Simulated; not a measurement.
## Charge state −1 of Br_i (9-fold void) in SrBr2 (Pnma)

Wanted: the geometry of Br_i (9-fold void) at charge −1 in SrBr2 (Pnma), and the states that it brings. We take a cell of 72 host atoms with 1 Br put in.

Main program and level: unnamed code; plane-wave PAW DFT, PBEsol; relaxation and single points of a defect supercell at fixed charge in a uniform background.

## 1. The structure

The cell holds 73 atoms: 24 Sr and 49 Br. Its edges and angles: a = 11.228 Å, b = 14.057 Å, c = 15.403 Å, α = 90.0°, β = 90.0°, γ = 90.0°. It derives from SrBr2 (space group Pnma). Nearest the centre at fractional (0.345, 0.750, 0.435): Br73 at 0.00 Å, Br48 at 3.05 Å, Br72 at 3.05 Å, Sr26 at 3.07 Å, Sr50 at 3.07 Å, Br29 at 3.09 Å, Br53 at 3.09 Å, Br57 at 3.14 Å. The cell carries charge −1.

Screening for the image-charge correction: ε∞ = (3.26, 3.26, 3.29), ε0 = (6.43, 6.55, 6.35), from a response run on this crystal (DFPT, PBEsol) at that run's own cell.

The cell's shortest repeat is 11.2 Å.

## 2. Relaxing the atoms, PBEsol

Each atom starts 0.05 Å or so off its site in a random direction: a symmetric start keeps its symmetry, and would miss off-centre moves and Jahn–Teller distortions. Forces are taken at one point at (¼, ¼, ¼). The cell holds 1 electron more than the neutral one, with a uniform background that keeps it neutral on the whole.

Input file qm1.relax/input.yaml:

```yaml
crystal:
  lattice:
    - [11.2283681, 0.0, 0.0]
    - [0.0, 14.05668842, 0.0]
    - [0.0, 0.0, 15.40337918]
  atoms:
    - { symbol: Sr, position: [0.83182333, 0.08333333, 0.06814248] }
    - { symbol: Sr, position: [0.16817667, 0.25, 0.43185752] }
    - { symbol: Sr, position: [0.33182333, 0.08333333, 0.18185752] }
    - { symbol: Sr, position: [0.66817667, 0.25, 0.31814248] }
    - { symbol: Br, position: [0.39045606, 0.25, 0.3088114] }
    - { symbol: Br, position: [0.60954394, 0.08333333, 0.1911886] }
    - { symbol: Br, position: [0.12491414, 0.08333333, 0.3099641] }
    - { symbol: Br, position: [0.10954394, 0.08333333, 0.0588114] }
    - { symbol: Br, position: [0.62491414, 0.08333333, 0.4400359] }
    - { symbol: Br, position: [0.87508586, 0.25, 0.1900359] }
    - { symbol: Br, position: [0.89045606, 0.25, 0.4411886] }
    - { symbol: Br, position: [0.37508586, 0.25, 0.0599641] }
    - { symbol: Sr, position: [0.83182333, 0.08333333, 0.56814248] }
    - { symbol: Sr, position: [0.16817667, 0.25, 0.93185752] }
    - { symbol: Sr, position: [0.33182333, 0.08333333, 0.68185752] }
    - { symbol: Sr, position: [0.66817667, 0.25, 0.81814248] }
    - { symbol: Br, position: [0.39045606, 0.25, 0.8088114] }
    - { symbol: Br, position: [0.60954394, 0.08333333, 0.6911886] }
    - { symbol: Br, position: [0.12491414, 0.08333333, 0.8099641] }
    - { symbol: Br, position: [0.10954394, 0.08333333, 0.5588114] }
    - { symbol: Br, position: [0.62491414, 0.08333333, 0.9400359] }
    - { symbol: Br, position: [0.87508586, 0.25, 0.6900359] }
    - { symbol: Br, position: [0.89045606, 0.25, 0.9411886] }
    - { symbol: Br, position: [0.37508586, 0.25, 0.5599641] }
    - { symbol: Sr, position: [0.83182333, 0.41666667, 0.06814248] }
    - { symbol: Sr, position: [0.16817667, 0.58333333, 0.43185752] }
    - { symbol: Sr, position: [0.33182333, 0.41666667, 0.18185752] }
    - { symbol: Sr, position: [0.66817667, 0.58333333, 0.31814248] }
    - { symbol: Br, position: [0.39045606, 0.58333333, 0.3088114] }
    - { symbol: Br, position: [0.60954394, 0.41666667, 0.1911886] }
    - { symbol: Br, position: [0.12491414, 0.41666667, 0.3099641] }
    - { symbol: Br, position: [0.10954394, 0.41666667, 0.0588114] }
    - { symbol: Br, position: [0.62491414, 0.41666667, 0.4400359] }
    - { symbol: Br, position: [0.87508586, 0.58333333, 0.1900359] }
    - { symbol: Br, position: [0.89045606, 0.58333333, 0.4411886] }
    - { symbol: Br, position: [0.37508586, 0.58333333, 0.0599641] }
    - { symbol: Sr, position: [0.83182333, 0.41666667, 0.56814248] }
    - { symbol: Sr, position: [0.16817667, 0.58333333, 0.93185752] }
    - { symbol: Sr, position: [0.33182333, 0.41666667, 0.68185752] }
    - { symbol: Sr, position: [0.66817667, 0.58333333, 0.81814248] }
    - { symbol: Br, position: [0.39045606, 0.58333333, 0.8088114] }
    - { symbol: Br, position: [0.60954394, 0.41666667, 0.6911886] }
    - { symbol: Br, position: [0.12491414, 0.41666667, 0.8099641] }
    - { symbol: Br, position: [0.10954394, 0.41666667, 0.5588114] }
    - { symbol: Br, position: [0.62491414, 0.41666667, 0.9400359] }
    - { symbol: Br, position: [0.87508586, 0.58333333, 0.6900359] }
    - { symbol: Br, position: [0.89045606, 0.58333333, 0.9411886] }
    - { symbol: Br, position: [0.37508586, 0.58333333, 0.5599641] }
    - { symbol: Sr, position: [0.83182333, 0.75, 0.06814248] }
    - { symbol: Sr, position: [0.16817667, 0.91666667, 0.43185752] }
    - { symbol: Sr, position: [0.33182333, 0.75, 0.18185752] }
    - { symbol: Sr, position: [0.66817667, 0.91666667, 0.31814248] }
    - { symbol: Br, position: [0.39045606, 0.91666667, 0.3088114] }
    - { symbol: Br, position: [0.60954394, 0.75, 0.1911886] }
    - { symbol: Br, position: [0.12491414, 0.75, 0.3099641] }
    - { symbol: Br, position: [0.10954394, 0.75, 0.0588114] }
    - { symbol: Br, position: [0.62491414, 0.75, 0.4400359] }
    - { symbol: Br, position: [0.87508586, 0.91666667, 0.1900359] }
    - { symbol: Br, position: [0.89045606, 0.91666667, 0.4411886] }
    - { symbol: Br, position: [0.37508586, 0.91666667, 0.0599641] }
    - { symbol: Sr, position: [0.83182333, 0.75, 0.56814248] }
    - { symbol: Sr, position: [0.16817667, 0.91666667, 0.93185752] }
    - { symbol: Sr, position: [0.33182333, 0.75, 0.68185752] }
    - { symbol: Sr, position: [0.66817667, 0.91666667, 0.81814248] }
    - { symbol: Br, position: [0.39045606, 0.91666667, 0.8088114] }
    - { symbol: Br, position: [0.60954394, 0.75, 0.6911886] }
    - { symbol: Br, position: [0.12491414, 0.75, 0.8099641] }
    - { symbol: Br, position: [0.10954394, 0.75, 0.5588114] }
    - { symbol: Br, position: [0.62491414, 0.75, 0.9400359] }
    - { symbol: Br, position: [0.87508586, 0.91666667, 0.6900359] }
    - { symbol: Br, position: [0.89045606, 0.91666667, 0.9411886] }
    - { symbol: Br, position: [0.37508586, 0.91666667, 0.5599641] }
    - { symbol: Br, position: [0.345408, 0.75, 0.435456] }
  host:
    repeats: [1, 3, 2]
    atoms:
      - { symbol: Sr, position: [0.83182333, 0.25, 0.13628497] }
      - { symbol: Sr, position: [0.16817667, 0.75, 0.86371503] }
      # ... 10 more atoms of the perfect host
total_charge: -1
basis:
  ecutwfc: 420
  xc_grid: 2
hamiltonian:
  xc: pbesol
  pseudopotentials: { kind: paw, paw: { folder: soft_1 }, xc_functional: pbe }
kpoints:
  mp_grid: { grid: [1, 1, 1], shift: [0.25, 0.25, 0.25] }
scf:
  occupations: { method: fixed }
  max_iter: 60
output:
  forces: true
  charged_corrections:
    epsilon: [3.26, 3.26, 3.29]
    static_epsilon: [6.43, 6.55, 6.35]
    defect_position: [0.345408, 0.75, 0.435456]
relax:
  f_tol: 0.02
  max_steps: 80
  random_displacement: { amplitude: 0.05, seed: 40 }
checkpoint:
  write: "../qm1.relax.run"
  compress: false
  write_wavefunctions: true
  write_every: 100000
```

Launch:

```sh
> dft run input.yaml --threads 4 --pin off --max-ram 15073MiB --backend cpu --events-out ev --progress --plain --runs-dir out
```

Numbers of over 12 decimals in the logs are rounded to 6 here.

Output:

```text
[... repeated set-up lines and file paths are left out, and long positions are rounded to six places ...]
Engine: dft, x86_64-unknown-linux-gnu
Pseudopotentials: kind: paw
Pseudopotential: Sr, paw, valence charge 10, recommended cutoff 420 eV (normal), soft_1/Sr.paw
Pseudopotential: Br, paw, valence charge 7, recommended cutoff 420 eV (normal), soft_1/Br.paw
Functional definition: PBEsol
  exchange = pbesol_x
  correlation = pbesol_c
Crystal: 73 atoms, lattice volume = 2431.172 Å³
Basis set: ecut = 420 eV, 47533 PW (Γ), exchange–correlation on 160×192×216 points (8 copies of the dense FFT grid, shifted against one another)
Bands: 365, of which v1, the nominal top of the filled ones, is band 292 counted from 1 (291 counted from 0)
Symmetry: 1 space group operations
k-points: 1
Non-local potential: Sr, projectors of the file, l = 0: 3, l = 1: 2, l = 2: 2
Non-local potential: Br, projectors of the file, l = 0: 2, l = 1: 2, l = 2: 2
PAW form: soft (Blöchl's): semilocal exchange-correlation on the pseudo side does not see the compensation charge
PAW frozen core: Sr, regenerated for the run's functional, and the local potential with it (the file was generated under x = pbe(κ = 0.804, μ = 0.219515), c = pbe(β = 0.066725))
PAW frozen core: Br, regenerated for the run's functional, and the local potential with it (the file was generated under x = pbe(κ = 0.804, μ = 0.219515), c = pbe(β = 0.066725))
PAW one-centre angular grid: Sr, 110 points (default); XC on 64 Gauss nodes
PAW one-centre angular grid: Br, 110 points (default); XC on 64 Gauss nodes
Initial density: superposition of atomic densities (chi_scale 0.1, normalization cell, long waves kept (reshape's long-wave potential 0.20 eV rms))
Initial wavefunctions: pseudopotential atomic-orbital guess
Functional: x = pbesol(κ = 0.804, μ = 0.123457), c = pbesol(β = 0.046)
SCF iter   1: F=—  HF=-218081.992635 eV  |F-HF|=—  |Δ(HF+E_count)|=         —  Δρ=3.80e-2  dr2=9.16e1  ethr=3.10e-3  ⟨swp⟩=11.0  Hψ=2290  notcnv=0  defer=68
preconditioner: auto → Resta (q_TF=auto, 2.151 Å⁻¹)  ε∞=5.1  [insulator: Δε(μ)=1.283 eV  Ē_g=6.431 eV  n_scr=408 (ndim 8)  ℏωp=13.0 eV  f_vac=0.012  ε∞_Penn≈5.1]
SCF iter   2: F=—  HF=-218055.893256 eV  |F-HF|=—  |Δ(HF+E_count)|=    2.61e1  Δρ=1.61e-2  dr2=1.90e1  ethr=3.10e-3  ⟨swp⟩=7.0  Hψ=717  notcnv=0  defer=68
SCF iter   3: F=—  HF=-218049.282940 eV  |F-HF|=—  |Δ(HF+E_count)|=    6.61e0  Δρ=5.17e-3  dr2=1.26e0  ethr=3.10e-3  ⟨swp⟩=9.0  Hψ=1237  notcnv=0  defer=66
SCF iter   4: F=—  HF=-218049.110149 eV  |F-HF|=—  |Δ(HF+E_count)|=   1.73e-1  Δρ=1.21e-3  dr2=8.62e-2  ethr=2.17e-4  ⟨swp⟩=4.0  Hψ=688  notcnv=0  defer=71
SCF iter   5: F=—  HF=-218049.159449 eV  |F-HF|=—  |Δ(HF+E_count)|=   4.93e-2  Δρ=4.50e-4  dr2=1.11e-2  ethr=1.48e-5  ⟨swp⟩=6.0  Hψ=454  notcnv=0  defer=71
SCF iter   6: F=—  HF=-218049.180611 eV  |F-HF|=—  |Δ(HF+E_count)|=   2.12e-2  Δρ=1.33e-4  dr2=9.41e-4  ethr=1.90e-6  ⟨swp⟩=4.0  Hψ=451  notcnv=0  defer=71
SCF iter   7: F=—  HF=-218049.183946 eV  |F-HF|=—  |Δ(HF+E_count)|=   3.33e-3  Δρ=3.95e-5  dr2=7.53e-5  ethr=1.61e-7  ⟨swp⟩=3.0  Hψ=565  notcnv=0  defer=71
SCF iter   8: F=—  HF=-218049.184256 eV  |F-HF|=—  |Δ(HF+E_count)|=   3.10e-4  Δρ=9.35e-6  dr2=3.23e-6  ethr=1.71e-9  ⟨swp⟩=6.0  Hψ=1390  notcnv=0
SCF iter   9: F=-218049.184265 eV  HF=-218049.184264 eV  |F-HF|=3.72e-7  |Δ(HF+E_count)|=   8.73e-6  Δρ=2.75e-6  dr2=3.05e-7  ethr=5.54e-10  ⟨swp⟩=2.0  Hψ=1156  notcnv=0
SCF 1 converged in 9 iterations: F = -218049.184265 eV  dr2 = 3.05e-7
  greatest PAW one-centre occupation: 0.986 electrons in one spin orbital (limit 2), on the Sr atom at site 37 (counted from 0), in its partial waves of l = 0
relax step   1: F+E_penalty+E_count = -218049.18426473 eV  Δ(F+E_penalty+E_count) = +0.000e0 eV  max|allowed force component| = 1.344e0 eV/Å  Δτ_max = 0.0000 Å  (9 SCF iters, dr2 threshold 1.00e-5 eV, accepted)
[... the SCF cycles and remarks between the steps are left out from here to the last step ...]
relax step   2: F+E_penalty+E_count = -218050.37985551 eV  Δ(F+E_penalty+E_count) = -1.196e0 eV  max|allowed force component| = 5.004e-1 eV/Å  Δτ_max = 0.1950 Å  (5 SCF iters, dr2 threshold 1.00e-4 eV, accepted)
relax step   3: F+E_penalty+E_count = -218050.73527815 eV  Δ(F+E_penalty+E_count) = -3.554e-1 eV  max|allowed force component| = 2.023e-1 eV/Å  Δτ_max = 0.2000 Å  (6 SCF iters, dr2 threshold 1.57e-5 eV, accepted)
relax step   4: F+E_penalty+E_count = -218050.77023090 eV  Δ(F+E_penalty+E_count) = -3.495e-2 eV  max|allowed force component| = 2.854e-1 eV/Å  Δτ_max = 0.2000 Å  (6 SCF iters, dr2 threshold 5.68e-6 eV, accepted)
relax step   5: F+E_penalty+E_count = -218050.79273874 eV  Δ(F+E_penalty+E_count) = -2.251e-2 eV  max|allowed force component| = 2.918e-2 eV/Å  Δτ_max = 0.0867 Å  (5 SCF iters, dr2 threshold 1.33e-5 eV, accepted)
SCF iter   1: F=—  HF=-218050.794323 eV  |F-HF|=—  |Δ(HF+E_count)|=         —  Δρ=3.02e-4  dr2=4.13e-3  ethr=1.07e-5  ⟨swp⟩=6.0  Hψ=707  notcnv=0  defer=71
SCF iter   2: F=—  HF=-218050.793339 eV  |F-HF|=—  |Δ(HF+E_count)|=   9.84e-4  Δρ=1.33e-4  dr2=5.36e-4  ethr=7.06e-7  ⟨swp⟩=2.0  Hψ=651  notcnv=0  defer=71
SCF iter   3: F=—  HF=-218050.793204 eV  |F-HF|=—  |Δ(HF+E_count)|=   1.35e-4  Δρ=3.62e-5  dr2=2.10e-5  ethr=9.18e-8  ⟨swp⟩=3.0  Hψ=567  notcnv=0  defer=71
SCF iter   4: F=—  HF=-218050.793531 eV  |F-HF|=—  |Δ(HF+E_count)|=   3.28e-4  Δρ=5.97e-6  dr2=1.45e-6  ethr=3.59e-9  ⟨swp⟩=2.0  Hψ=586  notcnv=0  defer=71
SCF iter   5: F=—  HF=-218050.793532 eV  |F-HF|=—  |Δ(HF+E_count)|=   4.99e-7  Δρ=2.01e-6  dr2=1.33e-7  ethr=2.48e-10  ⟨swp⟩=2.0  Hψ=586  notcnv=0  defer=71
SCF iter   6: F=-218050.793532 eV  HF=-218050.793532 eV  |F-HF|=2.21e-9  |Δ(HF+E_count)|=   1.28e-7  Δρ=5.89e-7  dr2=1.96e-8  ethr=1.71e-11  ⟨swp⟩=4.0  Hψ=1218  notcnv=0
SCF 6 converged in 6 iterations: F = -218050.793532 eV  dr2 = 1.96e-8
relax step   6: F+E_penalty+E_count = -218050.79353200 eV  Δ(F+E_penalty+E_count) = -7.933e-4 eV  max|allowed force component| = 1.303e-2 eV/Å  Δτ_max = 0.0162 Å  (6 SCF iters, accepted)
NSCF: frozen V_eff on 1 k-points
the band table was solved once a step of the walk had ended and its energy, with any forces and stress, was formed, with the checks that follow a solve (1895 applications of the Hamiltonian). They found nothing against the state; [...]
SCF converged after 6 iterations
Free energy (F): -218050.793532 eV
Harris-Foulkes:  -218050.793532 eV  (|F-HF|=2.21e-9)
Internal energy: -218050.793532 eV  (E = F + TS)
E sigma→0 (E₀):  -218050.793532 eV
Fermi energy:    3.576763 eV
--- Per-component energies (eV) ---
  E_band       = -3673.592325
  E_kinetic    = 12089.328282
  E_local      = -28733.266500  (includes V_loc(G=0)·N_el)
  E_nonlocal   = 8169.521119
  E_hartree    = 7613.799324
  E_xc         = -13763.142976
  E_vxc        = -9125.995061  (∫ρ·V_xc dr)
  E_paw        = -174541.463699  (= ΣΔE_a)
  E_vpaw       = -1300.778844  (= ΣTr[D̂ρ^β])
  E_aug_tail   = -0.000402  (compensation charges beyond the density's cutoff)
  E_ewald      = -28893.314303
  E_core_change = 7.745625  (= ΣΔE_core)
  E_smearing   = -0.000000  (= −TS)
  E_closure    = -0.000000  (closes the sum)
  E_deformation_potential = -10.900556  (in the stress; not in F)
  Σ components = -218050.793532   (vs F -218050.793532, Δ=0.00e0)
--- Forces (eV/Å), atoms counted from 1 ---
  atom   1  Sr     0.00103126     0.00123385    -0.00411947
  atom   2  Sr     0.00242294     0.00009276    -0.00291334
  [... 23 atoms left out ...]
  atom  26  Sr     0.00271163    -0.00253255    -0.00096389
  [... 2 atoms left out ...]
  atom  29  Br    -0.00165410    -0.00282261     0.00345607
  [... 18 atoms left out ...]
  atom  48  Br    -0.00232084    -0.00023932    -0.00094849
  [... 1 atom left out ...]
  atom  50  Sr     0.00267075     0.00278413    -0.00082846
  [... 2 atoms left out ...]
  atom  53  Br    -0.00179145     0.00285685     0.00349701
  [... 1 atom left out ...]
  atom  55  Br    -0.00572477     0.00008793     0.00354062
  [... 1 atom left out ...]
  atom  57  Br    -0.00372774    -0.00004173     0.00706086
  [... 10 atoms left out ...]
  atom  68  Br     0.00407533     0.00010536    -0.00047291
  [... 3 atoms left out ...]
  atom  72  Br    -0.00238859     0.00014064    -0.00109198
  atom  73  Br     0.00119012    -0.00012126     0.00131537
  max |Σ_I F_I| component: 8.34e-5 eV/Å
--- Charged-cell corrections in eV (Makov–Payne, q = -1.000 e, ε = [6.430, 6.550, 6.350]) ---
  F (periodic)     = -218050.793532  (uncorrected; the corrections below are reported, never added to it)
  E_corr1          = +0.229233  (monopole, q²α_M/2ε̄L, of the cell on which ε is isotropic)
  F Makov-Payne    = -218050.564299  (F + E_corr1; no measured alignment; for a localised charge, not one spread in a band: unchecked)
  no potential alignment in this run, which stands beside a crystal: run the host's input off dft write-host-input, and read the two finished runs by dft place-levels (neither reads a slab, a wire or a sheet, whose cell leaves a vacuum)
--- Band table (eV) ---
  k-point 0: bands = ["-30.3006", "-30.2994", "-30.2895", "-30.2884", [... 357 left out ...] "9.6159", "9.6312", "9.6411", "9.6514"]
--- Relaxed structure (6 steps of the walk, 6 accepted, 0 SCFs on fresh bases) ---
  F+E_penalty+E_count = -218050.79353200 eV   max|allowed force component| = 1.303e-2 eV/Å
  atoms:
    - { symbol: Sr, position: [0.832469, 0.083116, 0.067267] }
    - { symbol: Sr, position: [0.170451, 0.249780, 0.434146] }
    [... 23 atoms left out ...]
    - { symbol: Sr, position: [0.176575, 0.590767, 0.433768] }
    [... 2 atoms left out ...]
    - { symbol: Br, position: [0.396949, 0.572961, 0.301878] }
    [... 18 atoms left out ...]
    - { symbol: Br, position: [0.381686, 0.556334, 0.566443] }
    [... 1 atom left out ...]
    - { symbol: Sr, position: [0.176511, 0.908788, 0.433748] }
    [... 2 atoms left out ...]
    - { symbol: Br, position: [0.396948, 0.926637, 0.301882] }
    [... 1 atom left out ...]
    - { symbol: Br, position: [0.107488, 0.749782, 0.300915] }
    [... 1 atom left out ...]
    - { symbol: Br, position: [0.647180, 0.749770, 0.431510] }
    [... 10 atoms left out ...]
    - { symbol: Br, position: [0.093250, 0.749788, 0.568734] }
    [... 3 atoms left out ...]
    - { symbol: Br, position: [0.381654, 0.943241, 0.566435] }
    - { symbol: Br, position: [0.348947, 0.749797, 0.450684] }
```

The job ended after 3.1 min (4 threads of Intel Xeon Platinum 8259CL at 2.50GHz (Skylake/Cascade Lake), shared host; peak memory 4.5 GiB; 12 min of CPU time).

The steps of the relaxation:

```
step  energy less that of the first step (eV)  largest force component (eV/Å)
   1                                   0.0000                          1.3440
   2                                  -1.1956                          0.5004
   3                                  -1.5510                          0.2023
   4                                  -1.5860                          0.2854
   5                                  -1.6085                          0.0292
   6                                  -1.6093                          0.0130
```

The atoms that moved most (Å, from the sites as typed, ahead of the random displacement, the mean shift of all atoms taken out):

```
atom      dx      dy      dz  length
Sr63   0.064   0.000  -0.393   0.398
Br48   0.068  -0.377   0.099   0.395
Br72   0.068   0.377   0.099   0.395
Br57   0.244   0.000  -0.132   0.277
Br55  -0.202   0.000  -0.140   0.245
Br68  -0.189   0.000   0.152   0.243
Br73   0.034   0.000   0.234   0.237
Br53   0.067   0.143  -0.107   0.191
```

The largest force component ends at 0.0130 eV/Å, within the tolerance of 0.02 eV/Å. The energy fell by 1.61 eV, counted from the randomly displaced start.

Neighbours of Br73 at the end:

```
atom  distance (Å)
Sr26         2.968
Sr50         2.968
Sr63         3.171
Br72         3.272
Br48         3.273
Br57         3.362
Br68         3.398
Br53         3.424
Br29         3.424
```

(Continued in part 2 of 2.)

[Logs are printed without paths, hosts, clocks, repeated set-up lines and the standing remarks that a program may print on its own settings, such as how far it seeks lower states.]

[Hosts, paths, dates, database ids (printed as entryN), source tags and the programs' standing remarks are cut or masked in the printed files.]

[A defect's name tells the site on which it was built; relaxed atoms can leave that site.]

[For some hosts the program warned that the k-mesh of the response run may be too coarse for force constants and the static dielectric constant; such warnings are not shown here.]
